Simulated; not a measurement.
# The complex V_Cl-Be_Ac in AcCl3 (P6_3/m) at charge 0, part 2 of 2

One charge state (0) of a complex in AcCl3 (P6_3/m), run in a cell of 48 host atoms with 1 site emptied and Be put on another atom's site.

Plane-wave PAW DFT, PBEsol; relaxation and single points of a defect supercell.

So far: The structure; Geometry, PBEsol.

## (3) Single point

Level of this step: plane-wave PAW DFT, PBEsol; single point of a neutral defect supercell on the structure relaxed with PBEsol.

This run also reports how far each state near the gap is spread, and the spin density at the nuclei.

File q0_M2.point/input.yaml:

```yaml
crystal:
  checkpoint: "../q0_M2.relax_smeared.run"
  host: checkpoint
basis:
  ecutwfc: 420
  xc_grid: 2
hamiltonian:
  xc: pbesol
kpoints:
  mp_grid: { grid: [1, 1, 1], shift: [0.25, 0.25, 0.25] }
magnetization:
  spin_polarized: true
  initial_magnetization: 2
  spin_locking: { lock_magnetization: hard }
scf:
  occupations: { method: fermi_dirac, width: 0.01 }
  max_iter: 60
output:
  forces: true
  eigenvalues: true
  charged_corrections:
    epsilon: [3.43, 3.43, 3.72]
    static_epsilon: [7.27, 7.27, 9.66]
    defect_position: [0.46384, 0.412617, 0.625]
  eigenstates: { localisation: true }
  populations: true
  efg: {}
  band_densities: [{ bands: [v1, v1] }, { bands: [c1, c1] }]
  write_density: true
  write_potential: true
  volumetric_format: npy
checkpoint:
  read: "../q0_M2.relax_smeared.run"
  write: "../q0_M2.point.run"
  compress: false
  write_wavefunctions: false
  write_every: 100000
```

Started as:

```sh
> dft run input.yaml --threads 4 --pin off --max-ram 7536MiB --backend cpu --events-out ev --progress --plain --runs-dir out
```

Numbers of over 12 decimals in the logs are rounded to 6 here.

Output:

```text
[...]
crystal.checkpoint: the structure is that of <dir>, a `relax` run, at its step 23: its result, under pbesol at a charge of 0 e; 47 atoms read, 0 with a starting moment; crystal.structure_sha256 for this input is
Ac: projections on atomic orbitals take those of the free atom [Xe 4f14] 5d10 5f0 6s2 6p6 6d1 7s2, of charge +0.00 (hamiltonian.pseudopotentials.projection_atoms); [...]
Ac: output.efg is read without spin–orbit coupling, which moves field gradients at and beside such atoms by some per cent and up to a factor of two; PAW files take it under magnetization.noncollinear and magnetization.spin_orbit
[...]
Crystal: 47 atoms, lattice volume = 1350.985 Å³
Basis set: ecut = 420 eV, 26359 PW (Γ), exchange–correlation on 200×200×144 points (8 copies of the dense FFT grid, shifted against one another)
Bands: 288, of which v1, the nominal top of the filled ones, is band 239 counted from 1 (238 counted from 0)
Symmetry: 1 space group operations
[...]
k-points: 1
[...]
Starting moments: Σ|m| = 2 μB on 47 of 47 sites; this step starts from the density that it was given
[...]
SCF iter   1: F=—  HF=-211768.569736 eV  |F-HF|=—  |Δ(HF+E_count)|=         —  Δρ=6.95e-8 (↑1.82e-8 ↓6.95e-8)  dr2=1.66e-10  dr2_m=1.29e-11  M=2.000 μB ∫|m|=2.079 μB  β_m=0.30  ethr=1.00e-12  ⟨swp⟩=6.5  Hψ=1484  notcnv=0
[...]
spin=Collinear: Resta preconditioning applied to the charge; magnetization (m = ρ↑ − ρ↓) channel mixes plain (no charge-response kernel on spin).
SCF iter   2: F=-211768.569736 eV  HF=-211768.569736 eV  |F-HF|=8.73e-11  |Δ(HF+E_count)|=  2.62e-10  Δρ=1.21e-7 (↑1.36e-8 ↓1.21e-7)  dr2=5.21e-10  dr2_m=4.35e-11  M=2.000 μB ∫|m|=2.079 μB  ethr=1.00e-12  ⟨swp⟩=6.0  Hψ=2127  notcnv=0
SCF 1 converged in 2 iterations: F = -211768.569736 eV  dr2 = 5.21e-10
[...]
SCF converged after 2 iterations
Magnetization: 2.0000 μB (240.0000 up, 238.0000 down)
Absolute magnetization: 2.0775 μB (∫|ρ↑−ρ↓|, with the PAW one-centre terms)
[...]
Per-site moments (μB) at R_I (Å): [(0.000722881, 1.182907), (-0.0012222, 1.204863), (0.076251, 1.195031), [... 44 left out ...]
Free energy (F): -211768.569736 eV
[...]
Internal energy: -211768.568216 eV  (E = F + TS)
E sigma→0 (E₀):  -211768.568976 eV
Entropy (-TS):   -0.001519 eV (-0.032 meV/atom)
Fermi energy:    6.566158 (↑ 8.961449, ↓ 4.358536) eV
[...]
--- Forces (eV/Å), atoms counted from 1 ---
  atom   1  Ac     0.00071367     0.00052669    -0.00523483
  atom   2  Ac    -0.00470958    -0.00078180    -0.00369681
  atom   3  Ac    -0.00003932    -0.00673079     0.00344837
  [... 4 atoms left out ...]
  atom   8  Cl    -0.00176543     0.00215474    -0.00360089
  [... 11 atoms left out ...]
  atom  20  Cl     0.00719406     0.00368832    -0.00222421
  [... 6 atoms left out ...]
  atom  27  Ac     0.00094177     0.00525947     0.00330115
  [... 1 atom left out ...]
  atom  29  Be     0.00335008     0.01046568     0.01191258
  [... 2 atoms left out ...]
  atom  32  Cl     0.00745231     0.00110337    -0.00700033
  [... 1 atom left out ...]
  atom  34  Cl    -0.00609643    -0.00387411    -0.00179736
  [... 2 atoms left out ...]
  atom  37  Cl     0.00008117     0.00056227     0.00930843
  atom  38  Cl    -0.00096375    -0.00232995    -0.00002892
  [... 5 atoms left out ...]
  atom  44  Cl     0.00339321    -0.01013183    -0.00883094
  [... 3 atoms left out ...]
  max |Σ_I F_I| component: 1.74e-5 eV/Å
--- PAW observables at the nuclei: V_zz in 10²¹ V/m², potentials from the cell's mean, atoms counted from 1 ---
  [... 4 lines on atoms farther from the defect left out ...]
  atom   3  Ac V_zz =    +9.930379   η = 0.6177   by run symmetry: allowed
            electrostatic potential = -20228.224777 V   contact ρ = 37197380.392986 e/Å³   contact ρ_s (e/Å³): all electrons +8.640287, valence +8.723367
  [... 8 lines on atoms farther from the defect left out ...]
  atom   8  Cl V_zz =    +4.890816   η = 0.8983   by run symmetry: allowed
[...]
atom  20  Cl V_zz =    +3.478077   η = 0.3294   by run symmetry: allowed
[...]
atom  27  Ac V_zz =   +14.670515   η = 0.7739   by run symmetry: allowed
[...]
atom  29  Be V_zz =    +0.960084   η = 0.1250   by run symmetry: allowed
[...]
atom  32  Cl V_zz =    +9.963093   η = 0.3715   by run symmetry: allowed
[...]
atom  34  Cl V_zz =    +9.300869   η = 0.5970   by run symmetry: allowed
[...]
atom  37  Cl V_zz =   +11.970220   η = 0.1890   by run symmetry: allowed
[...]
atom  38  Cl V_zz =    -3.168872   η = 0.6271   by run symmetry: allowed
[...]
atom  44  Cl V_zz =   +10.496638   η = 0.5412   by run symmetry: allowed
[...]
--- Band table (eV) ---
[...]
--- Löwdin populations: 47 sites ---
  site symbol       q [e]    m [muB]
     0     Ac     20.5869     0.0024
     1     Ac     20.6235    -0.0061
     2     Ac     20.6527     0.3956
  [... 4 atoms left out ...]
     7     Cl      7.0867     0.1776
  [... 11 atoms left out ...]
    19     Cl      7.1569     0.0599
  [... 6 atoms left out ...]
    26     Ac     20.6783     0.4363
  [... 1 atom left out ...]
    28     Be      0.4816     0.0002
  [... 2 atoms left out ...]
    31     Cl      7.1260     0.2348
  [... 1 atom left out ...]
    33     Cl      7.3393     0.0009
  [... 2 atoms left out ...]
    36     Cl      7.0563     0.3037
    37     Cl      7.0772     0.0047
  [... 5 atoms left out ...]
    43     Cl      7.3509    -0.0003
  [... 3 atoms left out ...]
  spilling = 0.002357 (of n_electrons = 478.000000)
--- Band densities, each state counted as filled ---
  window                                       electrons  max residual (eV)  cut levels
  bands: [v1, v1]                    1.000000 + 1.000000             1.1e-7           0
  bands: [c1, c1]                    1.000000 + 1.000000             3.9e-6           0
```

Elapsed: 40 s, on 4 threads of Arm Neoverse V2, shared host; peak memory 4.8 GiB.

States next to the filling edge at the first k-point, on the run's own zero (eigenstates.tsv). The participation number counts the atoms that a state is spread over, of 47; bands count from 0.

```tsv
spin	band	energy (eV)	occupation	participation	largest share on	share
down	232	4.103	1.00	17.1	Cl13	0.14
down	233	4.132	1.00	27.1	Cl16	0.08
down	234	4.168	1.00	13.3	Cl20	0.17
down	235	4.220	1.00	7.5	Cl16	0.33
down	236	4.292	1.00	7.7	Cl16	0.27
down	237	4.315	0.99	6.9	Cl20	0.30
down	238	4.401	0.01	5.8	Cl37	0.29
down	239	9.200	0.00	7.2	Be29	0.32
down	240	9.515	0.00	24.3	Ac25	0.10
down	241	9.614	0.00	21.1	Ac27	0.12
down	242	9.699	0.00	27.2	Ac4	0.09
up	234	4.097	1.00	26.2	Cl41	0.08
up	235	4.132	1.00	22.6	Cl23	0.09
up	236	4.196	1.00	13.2	Cl20	0.17
up	237	4.202	1.00	10.0	Cl16	0.23
up	238	4.274	1.00	4.7	Cl16	0.36
up	239	8.731	1.00	5.7	Ac27	0.30
up	240	9.192	0.00	7.3	Be29	0.32
up	241	9.525	0.00	22.4	Ac25	0.13
up	242	9.660	0.00	27.4	Ac4	0.08
up	243	9.758	0.00	27.1	Ac4	0.09
up	244	9.793	0.00	30.1	Ac6	0.07
```

Under PBEsol at one point at (¼, ¼, ¼), the highest filled state is spin up, spread over 6 of 47 atoms, and the lowest empty one, 4.33 eV below it, is spin down, spread over 6 of 47 atoms.

Valence electrons by atom (Löwdin), nearest atoms first, with the excess over far atoms of the same element, which can also hold differences between inequivalent host sites (the log counts sites from 0):

```tsv
atom	distance from the centre (Å)	electrons	excess
Cl44	2.71	7.351	0.245
Cl20	2.75	7.157	0.051
Be29	2.79	0.482	-
Cl32	2.98	7.126	0.020
Cl8	3.02	7.087	-0.020
Ac3	3.77	20.653	0.037
Ac27	3.81	20.678	0.063
Cl38	3.82	7.077	-0.029
```

The largest moments in the atoms' spheres: Cl37 0.27, Cl32 0.21, Cl8 0.16, Ac27 0.09, Ac3 0.08, Cl20 0.06 μB.

Isotropic hyperfine couplings from the contact spin densities (Fermi contact term with core polarisation, no dipolar part), the largest:

```tsv
atom	isotope	distance from the centre (Å)	contact spin density (e/Å³)	A (MHz)
Ac3	227Ac	3.77	8.64	374.0
Ac27	227Ac	3.81	7.95	344.1
Ac30	227Ac	6.78	1.67	72.3
Ac4	227Ac	7.57	1.52	65.8
Ac2	227Ac	5.33	-0.272	-11.8
Ac26	227Ac	5.33	-0.252	-10.9
Ac5	227Ac	4.58	-0.218	-9.4
Cl37	35Cl	3.89	0.177	5.8
Cl12	35Cl	6.60	0.174	5.6
Cl14	35Cl	5.80	0.172	5.6
```

Spin density in the ab plane at fractional z = 0.625, through the centre, with atoms of Ac and Cl within 0.45 Å of it.

Ten even steps from '0' (0.00 e/Å³) to '9' (0.16 e/Å³), each cell a mean:
```
0000012110000000000000000000000000000
0000000000000000000000000000000000000
0000000000000000000000000000000000000
0000000000000000000000000000000001000
0000000000000000000000000000000010000
0000000000000000000000000000000000000
0000000000000000000000000000000000000
0000000000000000000000011211000000000
0000000000000000000001233321000000000
0000000000000000000012344321000000000
0000000000000000000112333211000000000
0000000000000000000111221100000000000
0000000000000000000011100000000000000
0000000000000000000000000000000000000
0000000000000000000000000000000000000
0000000000000000000000000000000000000
0000000000000000000000000000000000000
0000000000000000000000000000000000000
0000000000000000000000000000000000000
0000000000121000000000000000000000000
0000000004984100000000000000000000000
0000000004962000000000000000000000000
0000013771000000000000000000000000000
0000025861000000000000000000000000000
```
Columns run along a (13.2 Å), rows up along b (13.2 Å). Atoms in or near the plane, at fractional coordinates: Ac at (0.00, 0.67), Ac at (0.67, 0.00), Cl at (0.19, 0.45), Cl at (0.51, 0.10), Cl at (0.85, 0.78), Cl at (0.24, 0.08), Cl at (0.56, 0.74), Cl at (0.90, 0.41), Cl at (0.26, 0.82), Cl at (0.93, 0.16).

Electrostatic potential energy in the ab plane at fractional z = 0.625, through the centre, with atoms of Ac and Cl within 0.45 Å of it. With pseudopotentials it is smooth inside the atoms' cores, unlike the true potential.

Values in eV, 13 rows by 16 columns, each cell a mean:
```
 12  12  10   9   9   9  10  10   5 -24 -35 -19   6  11  12  12
 11  10  10   3 -20  -2  11  10   7   0   0   8  10   9   5  10
  4   3   6 -25 -33   4  12  11   2 -18   2  10   4 -33 -25   7
-36 -17   5   4   9  12  12   9 -30 -32   5   9  -2 -20  -1 -16
-30  -6   9  11  12  12  12  10   2   8  10  10  10   8  -8 -39
 -1   8  10   9  10  11  12  12  11  11  12  12  11   8  -2 -13
  9  10  -9 -29   1  10  11  12  12  12  12  12  11   9   1   1
  9   5 -29 -19   6   9  11  12  12  12  12  12  11  -6 -42 -13
  9   9   7   8   9  10  12  12  12  12  12  12  11  -4  -9   7
  8  11  11  11  11  12  12  12  12  12  12  12  11  10   9   4
  6  12  12  11   7   9  11  10   1   5  11   9   9   8 -24 -35
 11  12  10 -17 -34   3   9 -17 -42  -4   2  -6   1   3 -21  -3
 12  12   5 -26  -9   9   8  -9  -5  -5 -29 -41  -5   8  11  12
```
Columns run along a (13.2 Å; values clipped at the 3rd and 97th percentile), rows up along b (13.2 Å). Atoms in or near the plane, at fractional coordinates: Ac at (0.00, 0.67), Ac at (0.67, 0.00), Cl at (0.19, 0.45), Cl at (0.51, 0.10), Cl at (0.85, 0.78), Cl at (0.24, 0.08), Cl at (0.56, 0.74), Cl at (0.90, 0.41), Cl at (0.26, 0.82), Cl at (0.93, 0.16).

Valence density in the ab plane at fractional z = 0.625, through the centre, with atoms of Ac and Cl within 0.45 Å of it. It is the smooth field of the valence electrons, not physical close to the nuclei.

Values in units of 1e0 e/Å³, 13 rows by 16 columns, each cell a mean:
```
0.0 0.0 0.1 0.2 0.1 0.1 0.1 0.1 0.1 1.4 6.2 1.8 0.1 0.0 0.0 0.0
0.0 0.0 0.0 0.5 1.1 0.7 0.1 0.0 0.1 0.3 0.3 0.1 0.0 0.2 0.4 0.1
0.2 0.1 0.3 1.3 1.1 0.4 0.0 0.0 0.5 1.2 0.6 0.1 0.4 1.1 1.3 0.2
4.5 0.9 0.2 0.4 0.2 0.0 0.0 0.2 1.4 1.1 0.4 0.1 0.7 1.2 0.6 1.5
7.3 0.5 0.0 0.0 0.0 0.0 0.0 0.2 0.5 0.3 0.1 0.1 0.1 0.1 0.6 6.4
0.3 0.0 0.0 0.2 0.1 0.0 0.0 0.0 0.0 0.1 0.1 0.0 0.0 0.0 0.3 0.8
0.1 0.1 0.8 1.3 0.5 0.0 0.0 0.0 0.0 0.0 0.0 0.0 0.0 0.1 0.5 0.6
0.1 0.4 1.3 1.0 0.2 0.0 0.0 0.0 0.0 0.0 0.0 0.0 0.1 0.8 1.2 1.1
0.0 0.2 0.3 0.1 0.0 0.0 0.0 0.0 0.0 0.0 0.0 0.0 0.1 0.8 0.9 0.2
0.2 0.0 0.0 0.0 0.0 0.0 0.0 0.0 0.0 0.0 0.0 0.0 0.0 0.1 0.2 0.5
0.4 0.0 0.0 0.1 0.3 0.2 0.0 0.1 0.6 0.4 0.1 0.0 0.0 0.2 1.1 1.4
0.1 0.0 0.1 1.0 1.3 0.5 0.1 1.1 1.2 0.7 0.2 0.5 0.2 0.5 1.2 0.7
0.0 0.0 0.4 1.2 0.9 0.1 0.2 1.0 0.7 0.6 6.6 5.1 0.5 0.1 0.1 0.0
```
Columns run along a (13.2 Å), rows up along b (13.2 Å). Atoms in or near the plane, at fractional coordinates: Ac at (0.00, 0.67), Ac at (0.67, 0.00), Cl at (0.19, 0.45), Cl at (0.51, 0.10), Cl at (0.85, 0.78), Cl at (0.24, 0.08), Cl at (0.56, 0.74), Cl at (0.90, 0.41), Cl at (0.26, 0.82), Cl at (0.93, 0.16).

From the caveats of place-levels on the PBEsol run of this state at one point at (¼, ¼, ¼), each cut to its opening words:

- charge 0 (2 μB): its alignment with the host at atomic sites is doubtful: a part of the defect, Be at [0.2637, 0.3925, 0.7599], stands 2.79 Å off the defect's place or the [...]
- charge 0 (2 μB): its moments are held at its close (magnetization.spin_locking), by a field of 2.186 eV a Bohr magneton, and its energy and levels are of the state that this [...]
- charge 0 (2 μB): flagged: stability check not made

## (4) Summary of results

```
charge                                                                 : 0
total moment                                                           : 2.00 μB, locked in the input
energy over the lowest state of this charge, uncorrected               : 4.36 eV
energy gained in the first finished relaxation of this state as set up : 2.56 eV, from the randomly displaced start
largest displacement from the ideal sites                              : 1.90 Å
atoms nearest to the centre                                            : Cl 2.71, Cl 2.75, Be 2.79, Cl 2.98, Cl 3.02, Ac 3.77, Ac 3.81, Cl 3.82 Å
highest filled state at the first k-point                              : spin up, spread over 6 of 47 atoms
lowest empty state at the first k-point                                : 4.33 eV below it, spin down, spread over 6 of 47 atoms
largest contact hyperfine coupling                                     : 374 MHz (227Ac, Ac3)
```

**Reading.** At charge 0 the cell relaxes by 2.56 eV from its start (a figure that depends in part on that start) in its first finished relaxation; after the last one (PBEsol) atoms stand up to 1.90 Å from the ideal sites; at the first k-point the highest filled state is spread over 6 of 47 atoms and the lowest empty one lies 4.33 eV below it. place-levels (PBEsol) holds charge 0 at 0 μB (lowest) and 2 μB (4.36 eV over the lowest), and puts (+1/0) at 0.10 eV and (0/−1) at 4.81 eV above the valence top, with a gap of 4.94 eV. Another run of this charge, with another spin or start, lies 4.36 eV lower under PBEsol at one point at (¼, ¼, ¼), so this is not the ground state. The energy fell by 2.559 eV from the randomly displaced start; against the sites as typed, Be29 ends farthest off, by 1.90 Å, once the mean shift is taken out. Fixed occupations did not converge here, and a width of 0.01 eV did. What this leaves open: one k-point off the zone centre stands for the whole zone; the images are only 9.0 Å apart; PBEsol makes the gap too small and tends to spread out bound carriers; spin–orbit coupling, which can matter with heavy atoms, is left out.

[Logs are printed without paths, hosts, clocks, repeated set-up lines and the standing remarks that a program may print on its own settings, such as how far it seeks lower states.]

[Hosts, paths, dates, database ids (printed as entryN), source tags and the programs' standing remarks are cut or masked in the printed files.]

[A defect's name tells the site on which it was built; relaxed atoms can leave that site.]

[For some hosts the program warned that the k-mesh of the response run may be too coarse for force constants and the static dielectric constant; such warnings are not shown here.]
